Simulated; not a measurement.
**MnPt: exchange against strain, a fit and a prediction**

How does one exchange coupling of MnPt follow strain? One row of the series is withheld as a test of the fit.

Program: an electronic-structure code. Level of theory: PBEsol; plane-wave spin-polarised DFT, collinear, PAW, exchange couplings from one run's states; PAW set soft_1. Results are calculated unless marked as measured.

In doubt: couplings from runs with rigid moments are approximate, which bears on exchange couplings and what follows from them.

### 1. The structure

It takes space group P4/mmm (No. 123, tetragonal). Conventional cell: a = 2.830 Å, b = 2.830 Å, c = 3.660 Å, α = 90.00°, β = 90.00°, γ = 90.00°. Mn has 8 Pt at 2.71 Å and 4 Mn at 2.83 Å nearest. Nearest to Pt lie 8 Mn at 2.71 Å and 4 Pt at 2.83 Å. Farther neighbours are not listed.

### 2. The reference run

Contents of input.yaml:

```yaml
crystal:
  lattice:
    - [5.66, 0.0, 0.0]
    - [2.83, 2.83, 0.0]
    - [0.0, 0.0, 3.66]
  atoms:
    - { symbol: Mn, position: [0.0, 0.0, 0.0], spin: 3.7 }
    - { symbol: Mn, position: [0.5, 0.0, 0.0], spin: -3.7 }
    - { symbol: Pt, position: [0.0, 0.5, 0.5] }
    - { symbol: Pt, position: [0.5, 0.5, 0.5] }
magnetization:
  spin_polarized: true
kpoints:
  mp_grid: { grid: [7, 14, 12] }
  band_path:
    path:
      - [0.0, 0.0, 0.0]
      - [0.5, 0.5, 0.0]
      - [1.0, 0.5, 0.0]
      - [0.0, 0.0, 0.0]
      - [0.0, 0.0, 0.5]
      - [0.5, 0.5, 0.5]
      - [1.0, 0.5, 0.5]
    npoints: 11
hamiltonian:
  xc: pbesol
  pseudopotentials: { kind: paw, paw: { folder: soft_1 }, xc_functional: pbe }
scf:
  occupations: { method: fermi_dirac, width: 0.1 }
  lower_state_search: "off"
output:
  write_bands: true
  eigenstates:
    nscf_kmesh: { grid: [7, 14, 12] }
    top_band: c66
    exchange_couplings: { magnetic: [{ species: Mn }], moments: rigid }
checkpoint:
  read: ground.run
```

Launch:

```sh
dft run input.yaml --threads 4 --pin off --max-ram 8192MiB --backend cpu --events-out ev --progress --plain --runs-dir out
```

Numbers of over 12 decimals in the logs are rounded to 6 here.

Output:

```text
[...]
k-point 0 ↑: bands = [... 29 lower, 19.1264, 19.1264, 19.5074, 20.4313, 20.4313, 20.9244, 20.9347, 21.1924, ... 8 higher]
  k-point 1 ↑: bands = [... 29 lower, 18.8151, 18.8151, 19.5080, 20.4756, 20.4756, 20.8807, 20.9226, 21.0880, ... 8 higher]
  k-point 2 ↑: bands = [... 29 lower, 18.2314, 18.6654, 19.5095, 20.3599, 20.3599, 20.4662, 20.7489, 20.8908, ... 8 higher]
  k-point 139 ↓: bands = [... 29 lower, 17.0708, 17.5411, 17.7303, 17.8639, 20.1710, 20.2402, 20.4189, 20.6596, ... 8 higher]
[key lines of the parts left out:]
SCF converged after 2 iterations
Magnetization: -0.0000 μB (33.0000 up, 33.0000 down)
Free energy (F): -32509.861254 eV
Fermi energy:    19.582867 eV
```

Wall time 46 s (4 threads of Arm Neoverse V2, shared host); peak memory 1.1 GiB; 3 min of CPU time.

The state is antiferromagnetic, the couplings are taken by the formula for rigid moments, and E = −Σ J_ij e_i·e_j over ordered pairs of unit vectors. The series follows the Mn–Mn pairs at 2.83 Å that are the strongest in this run. The other runs scale the cell and the atoms with it by 1 + ε, without relaxing, and converge the same order anew.

### 3. The series

| strain ε (%) | J (meV) | mean-field temperature (K) | largest moment (μB) | cheapest rotation on the mesh | gap |
| --- | --- | --- | --- | --- | --- |
| -4 | -29.56 | 1356 | 3.33 | negative | none |
| -2 | ? | ? | ? | ? | ? |
| -1 | -26.57 | 1222 | 3.60 | not negative | none |
| 0 | -25.25 | 1199 | 3.67 | not negative | none |
| +1 | -23.98 | 1164 | 3.74 | not negative | none |
| +2 | -22.64 | 1117 | 3.81 | not negative | none |
| +4 | -20.04 | 1000 | 3.93 | not negative | none |

The cheapest rotation is the lowest energy of a small turn of the moments; a negative one marks a state that is not the lowest by its couplings. Wanted: J at strain ε = -2 %.

### 4. The fit

J is a net of several terms, and no law is assured; as a first guess try a power of the distance, |J| ∝ d^(−n), a straight line of ln|J| against ln(1 + ε): ln|J| = a + b ln(1 + ε), with n = −b.

| x = ln(1 + ε) | y = ln\|J\| | x − x̄ | y − ȳ | fit |
| --- | --- | --- | --- | --- |
| -0.04082 | 3.386 | -0.0438 | 0.188 | 3.411 |
| -0.01005 | 3.280 | -0.0131 | 0.0815 | 3.262 |
| 0 | 3.229 | -0.00302 | 0.0305 | 3.213 |
| 0.009950 | 3.177 | 0.00693 | -0.0211 | 3.165 |
| 0.01980 | 3.120 | 0.0168 | -0.0786 | 3.117 |
| 0.03922 | 2.998 | 0.0362 | -0.201 | 3.023 |

With x̄ = 0.003017 and ȳ = 3.198, least squares gives b = Σ(x − x̄)(y − ȳ)/Σ(x − x̄)² = -4.845 and a = ȳ − b x̄ = 3.213. At x = -0.02020 the line gives y = 3.311, so J = -27.4 meV.

### 5. Summary of results

```json
{
  "J predicted by the fit": "-27.4 meV",
  "J of the withheld run": "-27.8 meV",
  "mean-field temperature of the withheld run": "1227 K",
  "largest moment of the withheld run": "3.52 μB",
  "its cheapest rotation and gap": "not negative, none"
}
```

**Reading.** The fit predicts -27.4 meV, and the withheld run gave -27.8 meV: a miss of 1.5 %. The line holds the rows used within 3 % of J. The mean exponent is n = 4.8; between neighbouring rows it runs from 3.5 to 6.3. In 1 of the 7 runs the program gave no Tyablikov temperature (state not lowest). Where the cheapest rotation is negative the state is not the lowest by its own couplings, or nearly so, and the mean-field temperature can be that of another order; the fit is made on J alone. At constrained moments the reference run gives -24.2 meV for these pairs.

**Limits.** Computed site moments are counted inside spheres whose size follows the cell. Couplings at rigid moments can miss size and sign. Atoms were strained with the cell and not relaxed. Temperatures are mean-field values for classical spins, which lie above the model's own transition. Against total energies, these couplings put the other orders at 56 meV («antiferro q=(0,1/2,0) +−», self-consistent 120), 164 meV («antiferro q=(0,0,1/2) +−», self-consistent 276), 226 meV («antiferro q=(0,1/2,1/2) +−», self-consistent 283) and 284 meV («ferro +», self-consistent 341) a magnetic atom above «antiferro q=(1/2,1/2,0) +−» (free energies at a smearing of 0.1 eV; pairs out to 11.2 Å, the last 1 Å of which moves the sums by up to 0.54 meV; q in fractions of the reciprocal vectors of the smallest cell). The cell is a database entry; whether it is the phase that this substance takes at low temperature was not checked, so the results belong to this structure alone. The program's own search for lower states was off in the run that this rests on.

[Logs and program files are shortened in this print: banners, set-up blocks, solver, clock and traceback lines can be left out without a mark of their own.]

[Logs are printed without paths, hosts, clocks, repeated set-up lines and the standing remarks that a program may print on its own settings, such as how far it seeks lower states.]

[Hosts, paths, dates, database ids (printed as entryN), source tags and the programs' standing remarks are cut or masked in the printed files.]

[Where a cell is said to come from a database of computed structures, the database is the Materials Project.]
